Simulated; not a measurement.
# Angle-resolved view of the (100) face of bcc Na (8-atom slab)

Aim: the bands that angle-resolved photoemission would see on the (100) face of bcc Na (8-atom slab), and the vacuum level.

Calculated with an electronic-structure code; DFT, PBEsol, plane-wave PAW, default files, scalar-relativistic, in the first sound run; inputs show where later runs differ.

## Step 1: The starting structure

The cell holds 8 atoms: 8 Na. Its edges and angles: a = 4.282 Å, b = 4.282 Å, c = 27.987 Å, α = 90.0°, β = 90.0°, γ = 90.0°. It derives from Na. How the cell was made: stoichiometric; both faces alike. Regions: L1, 1 atom (1 Na); L2, 1 atom (1 Na); L3, 1 atom (1 Na); mid, 2 atoms (2 Na); rest, 3 atoms (3 Na). Vacuum lies along c.

## Step 2: Relaxation

The cut or typed positions aren't at rest, and spectra shift with geometry, so the relaxation comes first. 2 atoms are held to stand for the bulk.

Input file input.yaml:

```yaml
crystal:
  lattice:
    - [4.282, 0.0, 0.0]
    - [0.0, 4.282, 0.0]
    - [0.0, 0.0, 27.987]
  atoms:
    - { symbol: Na, position: [1.0, 1.0, 0.767749312] }
    - { symbol: Na, position: [0.5, 0.5, 0.691249509] }
    - { symbol: Na, position: [1.0, 1.0, 0.614749705] }
    - { symbol: Na, position: [0.5, 0.5, 0.538249902] }
    - { symbol: Na, position: [1.0, 1.0, 0.461750098] }
    - { symbol: Na, position: [0.5, 0.5, 0.385250295] }
    - { symbol: Na, position: [1.0, 1.0, 0.308750491] }
    - { symbol: Na, position: [0.5, 0.5, 0.232250688] }
kpoints:
  mp_grid: { grid: [8, 8, 1] }
scf:
  occupations: { method: fermi_dirac, width: 0.05 }
  n_extra_bands: 8
hamiltonian:
  xc: pbesol
  pseudopotentials: { kind: paw }
output:
  forces: true
  write_potential: true
  volumetric_format: []
relax:
  f_tol: 0.03
  max_steps: 45
  constraints: [{ sites: [3, 4] }]
```

On the command line:

```bash
$ dft run input.yaml --threads 4 --pin off --max-ram 10240MiB --backend cpu --events-out ev --progress --plain --runs-dir out
```

Numbers of over 12 decimals in the logs are rounded to 6 here.

The log of the run:

```text
scf.n_extra_bands = 8 over 36 filled bands (N_el = 72.0): the run solves 44 bands
Engine: dft, x86_64-unknown-linux-gnu
Pseudopotentials: kind: paw
Pseudopotential: Na, paw, valence charge 9, recommended cutoff 420 eV (normal), Na.paw
Functional definition: PBEsol
  exchange = pbesol_x
  correlation = pbesol_c
Crystal: 8 atoms, lattice volume = 513.156 Å³
Basis set: ecut = 420 eV, 9965 PW (Γ), exchange–correlation on 60×60×384 points (8 copies of the dense FFT grid, shifted against one another)
Bands: 44, of which v1, the nominal top of the filled ones, is band 36 counted from 1 (35 counted from 0)
Symmetry: 16 space group operations
Space group: P4/nmm (ITA 129), of the structure as read, at distance tolerance 8.0e-5 Å
k-points: 15 of 64
Non-local potential: Na, projectors of the file, l = 0: 3, l = 1: 2, l = 2: 1
PAW form: soft (Blöchl's): semilocal exchange-correlation on the pseudo side does not see the compensation charge
PAW frozen core: Na, regenerated for the run's functional, and the local potential with it (the file was generated under x = pbe(κ = 0.804, μ = 0.219515), c = pbe(β = 0.066725))
PAW one-centre angular grid: Na, 110 points (default); XC on 64 Gauss nodes
Initial density: superposition of atomic densities (neutral atoms: chi_scale 0, normalization atom), corrected by the library's trained network
Initial wavefunctions: pseudopotential atomic-orbital guess
Functional: x = pbesol(κ = 0.804, μ = 0.123457), c = pbesol(β = 0.046)
SCF iter   1: F=—  HF=-11806.427952 eV  |F-HF|=—  |Δ(HF+E_count)|=         —  Δρ=1.98e-3  dr2=7.74e-1  ethr=1.77e-3  ⟨swp⟩=10.7  Hψ=3365  notcnv=0  defer=3
preconditioner: auto → LDOS  [metal: Δε(μ)=0.072 eV  Ē_g=2.818 eV  σ=0.050 eV  W_gap=0.34  n_scr=60 (ndim 8)  ℏωp=4.6 eV  f_vac=0.353  D(μ)=4.69/eV (n_scr^D=10)  β→1.0]
SCF iter   2: F=—  HF=-11806.393419 eV  |F-HF|=—  |Δ(HF+E_count)|=   3.45e-2  Δρ=1.13e-3  dr2=1.10e-2  ethr=1.08e-3  ⟨swp⟩=1.8  Hψ=812  notcnv=0  defer=6
SCF iter   3: F=—  HF=-11806.391096 eV  |F-HF|=—  |Δ(HF+E_count)|=   2.32e-3  Δρ=7.33e-4  dr2=2.29e-3  ethr=1.53e-5  ⟨swp⟩=2.1  Hψ=1226  notcnv=0  defer=12
SCF iter   4: F=—  HF=-11806.390141 eV  |F-HF|=—  |Δ(HF+E_count)|=   9.55e-4  Δρ=1.09e-4  dr2=2.31e-4  ethr=3.18e-6  ⟨swp⟩=2.0  Hψ=1118  notcnv=0  defer=12
iter 5 did not close the SCF: its close was put off for the readings that it lacked (scf_convergence_deferred on its scf_iter line)
SCF iter   5: F=-11806.390109 eV  HF=-11806.390111 eV  |F-HF|=1.97e-6  |Δ(HF+E_count)|=   2.99e-5  Δρ=1.87e-5  dr2=6.20e-6  ethr=3.21e-7  ⟨swp⟩=2.7  Hψ=1000  notcnv=0  defer=12
SCF iter   6: F=-11806.390111 eV  HF=-11806.390111 eV  |F-HF|=3.49e-7  |Δ(HF+E_count)|=   2.51e-7  Δρ=2.89e-6  dr2=4.30e-7  ethr=8.61e-9  ⟨swp⟩=8.3  Hψ=4472  notcnv=0
SCF 1 converged in 6 iterations: F = -11806.390111 eV  dr2 = 4.30e-7
  Residual-converged pass: ⟨swp⟩=1.2  Hψ=724  notcnv=0  max |occ|·‖R‖ = 6.5e-9 eV (tolerance 1.0e-8 eV)  dr2=4.30e-7  dr2_onsite=2.36e-9  max |Δocc| = 3.0e-12
  greatest PAW one-centre occupation: 0.999 electrons in one spin orbital (limit 2), on the Na atom at site 7 (counted from 0), in its partial waves of l = 0
relax step   1: F+E_penalty+E_count = -11806.39011058 eV  Δ(F+E_penalty+E_count) = +0.000e0 eV  max|allowed force component| = 5.032e-2 eV/Å  Δτ_max = 0.0000 Å  (6 SCF iters, dr2 threshold 2.25e-5 eV, accepted)
Initial density: handed on by an earlier stage of this run
Initial wavefunctions: those handed on with the density
iter 1 solved again at ethr=5.14e-6 eV; its pass at ethr=3.10e-3 eV (dr2=3.70e-3 eV) is discarded
SCF iter   1: F=—  HF=-11806.393960 eV  |F-HF|=—  |Δ(HF+E_count)|=         —  Δρ=1.76e-4  dr2=2.56e-3  ethr=5.14e-6  ⟨swp⟩=1.9  Hψ=1944  notcnv=0  defer=12
preconditioner: auto → LDOS  [insulator: Δε(μ)=0.124 eV  Ē_g=2.799 eV  σ=0.050 eV  W_gap=0.51  n_scr=60 (ndim 8)  ℏωp=4.6 eV  f_vac=0.357  D(μ)=3.47/eV (n_scr^D=8)  ε∞_Penn≈3.7  β→1.0]
SCF iter   2: F=—  HF=-11806.393860 eV  |F-HF|=—  |Δ(HF+E_count)|=   9.98e-5  Δρ=3.55e-5  dr2=7.58e-5  ethr=3.56e-6  ⟨swp⟩=1.5  Hψ=666  notcnv=0  defer=12
SCF iter   3: F=—  HF=-11806.393682 eV  |F-HF|=—  |Δ(HF+E_count)|=   1.78e-4  Δρ=1.39e-5  dr2=5.50e-6  ethr=1.05e-7  ⟨swp⟩=1.7  Hψ=679  notcnv=0  defer=12
SCF iter   4: F=—  HF=-11806.393683 eV  |F-HF|=—  |Δ(HF+E_count)|=   1.04e-6  Δρ=8.11e-6  dr2=3.48e-7  ethr=7.63e-9  ⟨swp⟩=2.0  Hψ=1068  notcnv=0  defer=12
SCF iter   5: F=-11806.393683 eV  HF=-11806.393683 eV  |F-HF|=1.69e-8  |Δ(HF+E_count)|=   5.45e-8  Δρ=1.62e-6  dr2=2.94e-8  ethr=1.39e-10  ⟨swp⟩=8.7  Hψ=4061  notcnv=0
SCF 2 converged in 5 iterations: F = -11806.393683 eV  dr2 = 2.94e-8
relax step   2: F+E_penalty+E_count = -11806.39368289 eV  Δ(F+E_penalty+E_count) = -3.572e-3 eV  max|allowed force component| = 4.289e-2 eV/Å  Δτ_max = 0.0418 Å  (5 SCF iters, accepted)
SCF iter   1: F=—  HF=-11806.403766 eV  |F-HF|=—  |Δ(HF+E_count)|=         —  Δρ=8.07e-4  dr2=6.63e-2  ethr=7.12e-4  ⟨swp⟩=6.0  Hψ=1722  notcnv=0  defer=5
preconditioner: auto → LDOS  [metal: Δε(μ)=0.082 eV  Ē_g=2.844 eV  σ=0.050 eV  W_gap=0.38  n_scr=60 (ndim 8)  ℏωp=4.6 eV  f_vac=0.370  D(μ)=4.43/eV (n_scr^D=10)  β→1.0]
SCF iter   2: F=—  HF=-11806.402565 eV  |F-HF|=—  |Δ(HF+E_count)|=   1.20e-3  Δρ=2.20e-4  dr2=1.51e-3  ethr=9.21e-5  ⟨swp⟩=1.7  Hψ=811  notcnv=0  defer=14
SCF iter   3: F=—  HF=-11806.402599 eV  |F-HF|=—  |Δ(HF+E_count)|=   3.45e-5  Δρ=1.00e-4  dr2=1.09e-4  ethr=2.10e-6  ⟨swp⟩=1.9  Hψ=710  notcnv=0  defer=14
SCF iter   4: F=—  HF=-11806.402624 eV  |F-HF|=—  |Δ(HF+E_count)|=   2.42e-5  Δρ=9.61e-5  dr2=2.40e-5  ethr=1.51e-7  ⟨swp⟩=2.0  Hψ=1204  notcnv=0  defer=14
SCF iter   5: F=—  HF=-11806.402437 eV  |F-HF|=—  |Δ(HF+E_count)|=   1.87e-4  Δρ=8.14e-6  dr2=1.17e-6  ethr=3.33e-8  ⟨swp⟩=2.0  Hψ=1199  notcnv=0  defer=14
SCF iter   6: F=-11806.402437 eV  HF=-11806.402437 eV  |F-HF|=4.07e-8  |Δ(HF+E_count)|=   3.35e-7  Δρ=1.55e-6  dr2=8.04e-8  ethr=1.39e-10  ⟨swp⟩=8.8  Hψ=4189  notcnv=0
SCF 3 converged in 6 iterations: F = -11806.402437 eV  dr2 = 8.04e-8
  Residual-converged pass: ⟨swp⟩=1.0  Hψ=720  notcnv=0  max |occ|·‖R‖ = 7.0e-9 eV (tolerance 1.0e-8 eV)  dr2=8.04e-8  dr2_onsite=7.83e-10  max |Δocc| = 4.3e-11
relax step   3: F+E_penalty+E_count = -11806.40243703 eV  Δ(F+E_penalty+E_count) = -8.754e-3 eV  max|allowed force component| = 8.179e-3 eV/Å  Δτ_max = 0.1946 Å  (6 SCF iters, accepted)
SCF iter   1: F=—  HF=-11806.403074 eV  |F-HF|=—  |Δ(HF+E_count)|=         —  Δρ=2.17e-4  dr2=6.65e-3  ethr=6.75e-5  ⟨swp⟩=3.8  Hψ=1195  notcnv=0  defer=14
preconditioner: auto → LDOS  [metal: Δε(μ)=0.081 eV  Ē_g=2.843 eV  σ=0.050 eV  W_gap=0.38  n_scr=60 (ndim 8)  ℏωp=4.6 eV  f_vac=0.373  D(μ)=4.49/eV (n_scr^D=10)  β→1.0]
SCF iter   2: F=—  HF=-11806.402847 eV  |F-HF|=—  |Δ(HF+E_count)|=   2.26e-4  Δρ=4.64e-5  dr2=1.04e-4  ethr=9.24e-6  ⟨swp⟩=1.2  Hψ=783  notcnv=0  defer=14
SCF iter   3: F=—  HF=-11806.402850 eV  |F-HF|=—  |Δ(HF+E_count)|=   3.10e-6  Δρ=1.55e-5  dr2=3.48e-6  ethr=1.44e-7  ⟨swp⟩=1.9  Hψ=685  notcnv=0  defer=14
SCF iter   4: F=—  HF=-11806.402740 eV  |F-HF|=—  |Δ(HF+E_count)|=   1.10e-4  Δρ=1.28e-5  dr2=6.03e-7  ethr=4.84e-9  ⟨swp⟩=2.0  Hψ=1152  notcnv=0  defer=14
SCF iter   5: F=-11806.402740 eV  HF=-11806.402740 eV  |F-HF|=3.60e-8  |Δ(HF+E_count)|=   2.48e-7  Δρ=2.90e-6  dr2=5.19e-8  ethr=1.39e-10  ⟨swp⟩=6.5  Hψ=4150  notcnv=0
SCF 4 converged in 5 iterations: F = -11806.402740 eV  dr2 = 5.19e-8
relax step   4: F+E_penalty+E_count = -11806.40273970 eV  Δ(F+E_penalty+E_count) = -3.027e-4 eV  max|allowed force component| = 4.094e-3 eV/Å  Δτ_max = 0.0380 Å  (5 SCF iters, accepted)
NSCF: frozen V_eff on 15 k-points
the band table was solved once a step of the walk had ended and its energy, with any forces and stress, was formed, with the checks that follow a solve (3220 applications of the Hamiltonian). They found nothing against the state; the energy, forces and stress were not computed again (output.eigenvalues in the input reference)
WARN: The output density's exchange-correlation potential varies sharply where the density is thin. Do not read a vacuum level from v_tot or v_xc, or from such a field of the output density. On a cell that repeats whose density bears no net charge and no dipole along the vacuum's axis use v_es (v_loc + v_h of the components); under efield.dipole_correction with no amplitude use v_es + v_field, which holds any externa [...]
SCF converged after 5 iterations
Free energy (F): -11806.402740 eV
Harris-Foulkes:  -11806.402740 eV  (|F-HF|=3.60e-8)
Internal energy: -11806.367400 eV  (E = F + TS)
E sigma→0 (E₀):  -11806.385070 eV
Entropy (-TS):   -0.035340 eV (-4.418 meV/atom)
Fermi energy:    -0.063655 eV
--- Per-component energies (eV) ---
  E_band       = -2058.105430
  E_kinetic    = 960.111329
  E_local      = -31882.057500  (includes V_loc(G=0)·N_el)
  E_nonlocal   = 926.573746
  E_hartree    = 14318.790084
  E_xc         = -299.873123
  E_vxc        = -387.553863  (∫ρ·V_xc dr)
  E_paw        = -2027.694112  (= ΣΔE_a)
  E_vpaw       = -312.787641  (= ΣTr[D̂ρ^β])
  E_aug_tail   = -0.000203  (compensation charges beyond the density's cutoff)
  E_ewald      = 6197.344828
  E_core_change = 0.437550  (= ΣΔE_core)
  E_smearing   = -0.035340  (= −TS)
  E_closure    = -0.000000  (closes the sum)
  Σ components = -11806.402740   (vs F -11806.402740, Δ=0.00e0)
--- Forces (eV/Å), atoms counted from 1 ---
  atom   1  Na     0.00000000     0.00000000     0.00042136
  atom   2  Na     0.00000000     0.00000000    -0.00278158
  atom   3  Na     0.00000000     0.00000000     0.00409384
  atom   4  Na     0.00000000     0.00000000    -0.02546867
  atom   5  Na     0.00000000     0.00000000     0.02546867
  atom   6  Na     0.00000000     0.00000000    -0.00409384
  atom   7  Na     0.00000000     0.00000000     0.00278158
  atom   8  Na     0.00000000     0.00000000    -0.00042136
  max |Σ_I F_I| component: 8.67e-19 eV/Å
--- Band table (eV; the first three rows and the last of 15) ---
  k-point 0: bands = [... 32 lower, -3.2106, -2.8945, -2.3327, -1.6167, -0.7541, 0.1500, 1.0255, 1.9492, ... 4 higher]
  k-point 1: bands = [... 32 lower, -3.0788, -2.7633, -2.2026, -1.4881, -0.6272, 0.2744, 1.1460, 2.0624, ... 4 higher]
  k-point 2: bands = [... 32 lower, -2.6854, -2.3718, -1.8144, -1.1038, -0.2484, 0.6429, 1.3369, 1.4307, ... 4 higher]
  k-point 14: bands = [... 32 lower, 0.6603, 0.6603, 0.9418, 0.9418, 1.1076, 1.1076, 1.4131, 1.4131, ... 4 higher]
--- Relaxed structure (4 steps of the walk, 4 accepted, 0 SCFs on fresh bases) ---
  F+E_penalty+E_count = -11806.40273970 eV   max|allowed force component| = 4.094e-3 eV/Å
  atoms:
    - { symbol: Na, position: [1.0, 1.0, 0.757942] }
    - { symbol: Na, position: [0.5, 0.5, 0.685219] }
    - { symbol: Na, position: [1.0, 1.0, 0.612090] }
    - { symbol: Na, position: [0.5, 0.5, 0.538250] }
    - { symbol: Na, position: [1.0, 1.0, 0.461750098] }
    - { symbol: Na, position: [0.5, 0.5, 0.387910] }
    - { symbol: Na, position: [1.0, 1.0, 0.314781] }
    - { symbol: Na, position: [0.5, 0.5, 0.242058] }
```

Elapsed: 8.3 s, on 4 threads of Intel Xeon 6975P-C (Granite Rapids), shared host; peak memory 1 GiB.

The steps of the relaxation:

```csv
step,energy less that of the first step (eV),largest force component (eV/Å)
1,0.0000,0.0503
2,-0.0036,0.0429
3,-0.0123,0.0082
4,-0.0126,0.0041
```

The run keeps the 16 symmetry operations that it works with, so distortions that break them were not tested.

The atoms that moved most (Å):

| atom | dx | dy | dz | length |
| --- | --- | --- | --- | --- |
| Na1 | 0.000 | 0.000 | -0.274 | 0.274 |
| Na8 | 0.000 | 0.000 | 0.274 | 0.274 |
| Na7 | 0.000 | 0.000 | 0.169 | 0.169 |
| Na2 | 0.000 | 0.000 | -0.169 | 0.169 |
| Na3 | 0.000 | 0.000 | -0.074 | 0.074 |
| Na6 | 0.000 | 0.000 | 0.074 | 0.074 |

Final coordinates:

```cif
data_structure
_symmetry_space_group_name_H-M 'P 1'
_symmetry_Int_Tables_number 1
_cell_length_a 4.2820
_cell_length_b 4.2820
_cell_length_c 27.9870
_cell_angle_alpha 90.000
_cell_angle_beta 90.000
_cell_angle_gamma 90.000
_cell_volume 513.16
loop_
_atom_site_label
_atom_site_type_symbol
_atom_site_fract_x
_atom_site_fract_y
_atom_site_fract_z
_atom_site_occupancy
Na1 Na 0.00000 0.00000 0.75794 1
Na2 Na 0.50000 0.50000 0.68522 1
Na3 Na 0.00000 0.00000 0.61209 1
Na4 Na 0.50000 0.50000 0.53825 1
Na5 Na 0.00000 0.00000 0.46175 1
Na6 Na 0.50000 0.50000 0.38791 1
Na7 Na 0.00000 0.00000 0.31478 1
Na8 Na 0.50000 0.50000 0.24206 1
```

Numbers from this step:

| Quantity | Value |
| --- | --- |
| free energy | -11806.4027 eV |
| energy at zero smearing | -11806.3851 eV |
| smearing term TS | 0.03534 eV |
| Fermi energy | -0.06366 eV |
| symmetry operations | 16 |
| work function, upper face | 2.683 eV |
| work function, lower face | 2.683 eV |

The relaxation ends 1.6 meV an atom lower, with a largest force component of 0.0041 eV/Å on the free atoms.

## Step 3: Bands by layer

The main run: bands along the zone's path, each state's share in the top and middle regions, the DOS and the planar potential.

Input file input.yaml:

```yaml
crystal:
  lattice:
    - [4.282, 0.0, 0.0]
    - [0.0, 4.282, 0.0]
    - [0.0, 0.0, 27.987]
  atoms:
    - { symbol: Na, position: [1.0, 1.0, 0.7579421914] }
    - { symbol: Na, position: [0.5, 0.5, 0.6852193192] }
    - { symbol: Na, position: [1.0, 1.0, 0.6120896115] }
    - { symbol: Na, position: [0.5, 0.5, 0.538249902] }
    - { symbol: Na, position: [1.0, 1.0, 0.461750098] }
    - { symbol: Na, position: [0.5, 0.5, 0.3879103885] }
    - { symbol: Na, position: [1.0, 1.0, 0.3147806808] }
    - { symbol: Na, position: [0.5, 0.5, 0.2420578086] }
kpoints:
  mp_grid: { grid: [10, 10, 1] }
scf:
  occupations: { method: fermi_dirac, width: 0.05 }
  n_extra_bands: 18
hamiltonian:
  xc: pbesol
  pseudopotentials: { kind: paw }
output:
  forces: true
  write_potential: true
  volumetric_format: []
  efg: { contact_densities: true }
  dos:
    projected: true
    de: 0.05
    e_range: [-30, 12]
    method: { smearing: { sigma: 0.15, scheme: gaussian } }
  eigenstates:
    kpoints:
      - [0.5, 0.5, 0.0]
      - [0.475, 0.475, 0.0]
      - [0.45, 0.45, 0.0]
      - [0.425, 0.425, 0.0]
      - [0.4, 0.4, 0.0]
      - [0.375, 0.375, 0.0]
      # [... 40 more points ...]
      - [0.5, 0.42857143, 0.0]
      - [0.5, 0.46428571, 0.0]
    e_range: [-8.0, 4.0]
    unfold:
      supercell_matrix: [[1, 0, 0], [0, 1, 0], [0, 0, 1]]
      layers:
        axis: 3
        edges: [0.099134, 0.351345, 0.390712, 0.609288, 0.648654, 0.900865]
```

The log of the run:

```text
[...]
Crystal: 8 atoms, lattice volume = 513.156 Å³
Basis set: ecut = 420 eV, 9965 PW (Γ), exchange–correlation on 60×60×384 points (8 copies of the dense FFT grid, shifted against one another)
Bands: 54, of which v1, the nominal top of the filled ones, is band 36 counted from 1 (35 counted from 0)
Symmetry: 16 space group operations
[...]
k-points: 21 of 100
[...]
SCF iter   1: F=—  HF=-11806.448454 eV  |F-HF|=—  |Δ(HF+E_count)|=         —  Δρ=2.07e-3  dr2=9.41e-1  ethr=1.77e-3  ⟨swp⟩=9.4  Hψ=6262  notcnv=0  defer=92
[...]
SCF iter   6: F=-11806.394080 eV  HF=-11806.394080 eV  |F-HF|=2.30e-8  |Δ(HF+E_count)|=   2.22e-7  Δρ=1.70e-6  dr2=5.33e-8  ethr=1.39e-10  ⟨swp⟩=19.2  Hψ=8870  notcnv=0
SCF 1 converged in 6 iterations: F = -11806.394080 eV  dr2 = 5.33e-8
[...]
NSCF: frozen V_eff on 48 k-points
[...]
SCF converged after 6 iterations
Free energy (F): -11806.394080 eV
[...]
Internal energy: -11806.359860 eV  (E = F + TS)
E sigma→0 (E₀):  -11806.376970 eV
Entropy (-TS):   -0.034219 eV (-4.277 meV/atom)
Fermi energy:    -0.068022 eV
[...]
--- Forces (eV/Å), atoms counted from 1 ---
  atom   1  Na     0.00000000     0.00000000    -0.01524054
  atom   2  Na    -0.00000000     0.00000000    -0.00973318
  atom   3  Na     0.00000000     0.00000000    -0.01163688
  atom   4  Na    -0.00000000     0.00000000    -0.02302260
  atom   5  Na     0.00000000     0.00000000     0.02302260
  atom   6  Na     0.00000000     0.00000000     0.01163688
  atom   7  Na     0.00000000     0.00000000     0.00973318
  atom   8  Na     0.00000000     0.00000000     0.01524054
  max |Σ_I F_I| component: 3.47e-18 eV/Å
--- PAW observables at the nuclei: V_zz in 10²¹ V/m², potentials from the cell's mean, atoms counted from 1 ---
  atom   1  Na V_zz =    +0.278401   η = 0.0000   by run symmetry: allowed
            electrostatic potential = -969.058782 V   contact ρ = 5878.404513 e/Å³
  atom   2  Na V_zz =    +0.012773   η = 0.0000   by run symmetry: allowed
            electrostatic potential = -969.483697 V   contact ρ = 5878.248429 e/Å³
  atom   3  Na V_zz =    +0.033834   η = 0.0000   by run symmetry: allowed
            electrostatic potential = -969.479800 V   contact ρ = 5878.337403 e/Å³
  atom   4  Na V_zz =    -0.016637   η = 0.0000   by run symmetry: allowed
            electrostatic potential = -969.488925 V   contact ρ = 5878.284250 e/Å³
  atom   5  Na V_zz =    -0.016637   η = 0.0000   by run symmetry: allowed
            electrostatic potential = -969.488925 V   contact ρ = 5878.284250 e/Å³
  atom   6  Na V_zz =    +0.033834   η = 0.0000   by run symmetry: allowed
            electrostatic potential = -969.479800 V   contact ρ = 5878.337403 e/Å³
  atom   7  Na V_zz =    +0.012773   η = 0.0000   by run symmetry: allowed
            electrostatic potential = -969.483697 V   contact ρ = 5878.248429 e/Å³
  atom   8  Na V_zz =    +0.278401   η = 0.0000   by run symmetry: allowed
            electrostatic potential = -969.058782 V   contact ρ = 5878.404513 e/Å³
--- Band table (eV; the first three rows and the last of 21) ---
  k-point 0: bands = [... 32 lower, -3.1718, -2.8728, -2.3116, -1.5965, -0.7409, 0.1593, 1.0292, 1.9502, ... 14 higher]
  k-point 1: bands = [... 32 lower, -3.0874, -2.7889, -2.2283, -1.5141, -0.6596, 0.2390, 1.1067, 2.0245, ... 14 higher]
  k-point 2: bands = [... 32 lower, -2.8350, -2.5377, -1.9793, -1.2676, -0.4165, 0.4767, 1.3310, 1.9506, ... 14 higher]
  k-point 20: bands = [... 32 lower, 0.6990, 0.6990, 0.9637, 0.9637, 1.1462, 1.1462, 1.4363, 1.4363, ... 14 higher]
```

Run time: 12 s. Hardware: 4 threads; peak memory 1.4 GiB; 43 s of CPU time.

In the SCF lines HF is the Harris–Foulkes energy and dr2 the Hartree energy of the density residual, in eV; the loop may stop once dr2 is under the threshold and the program's other checks hold. Hψ counts applications of the Hamiltonian.

Numbers from this step:

- free energy: -11806.3941 eV
- energy at zero smearing: -11806.3770 eV
- smearing term TS: 0.03422 eV
- Fermi energy: -0.06802 eV
- zero of energy: Fermi level
- share of occupied states in no projected shell: 0.0057 of the occupied states in the window
- DOS at the Fermi level: 4.332 states/eV/cell
- work function, upper face: 2.647 eV
- work function, lower face: 2.647 eV

A(k,E), total over k along the path and E. Zero: Fermi level.

Ten even steps from '0' (0.0 eV⁻¹) to '9' (8.1 eV⁻¹), each cell a mean:
```
567434455410002333322322148555
665444555322222433232233324865
775566531112221233222211233587
976655211110001133232333322479
865431111111111113322112333457
332211111111111111333333234553
012211111001110011243334445410
001221111111111111124444542000
000122111100000111123543200000
000012221111111112221000000000
000001222211111222210000000000
000000012222222221000000000000
000000000122222100000000000000
000000000000000000000000000000
000000000000000000000000000000
000000000000000000000000000000
000000000000000000000000000000
000000000000000000000000000000
000000000000000000000000000000
000000000000000000000000000000
000000000000000000000000000000
000000000000000000000000000000
```
Columns: k along the path (Å⁻¹) from 0 to 2.50; rows upwards: E (eV) from -7.7 to 3.18.

[end of part 1 of 4]

[Logs are printed without paths, hosts, clocks, repeated set-up lines and the standing remarks that a program may print on its own settings, such as how far it seeks lower states.]

[Hosts, paths, dates, database ids (printed as entryN), source tags and the programs' standing remarks are cut or masked in the printed files.]

[Maps of the electrostatic potential energy from the program leave out the sawtooth potential of an applied field or a dipole correction, so their vacuum need not be flat; work functions include it.]
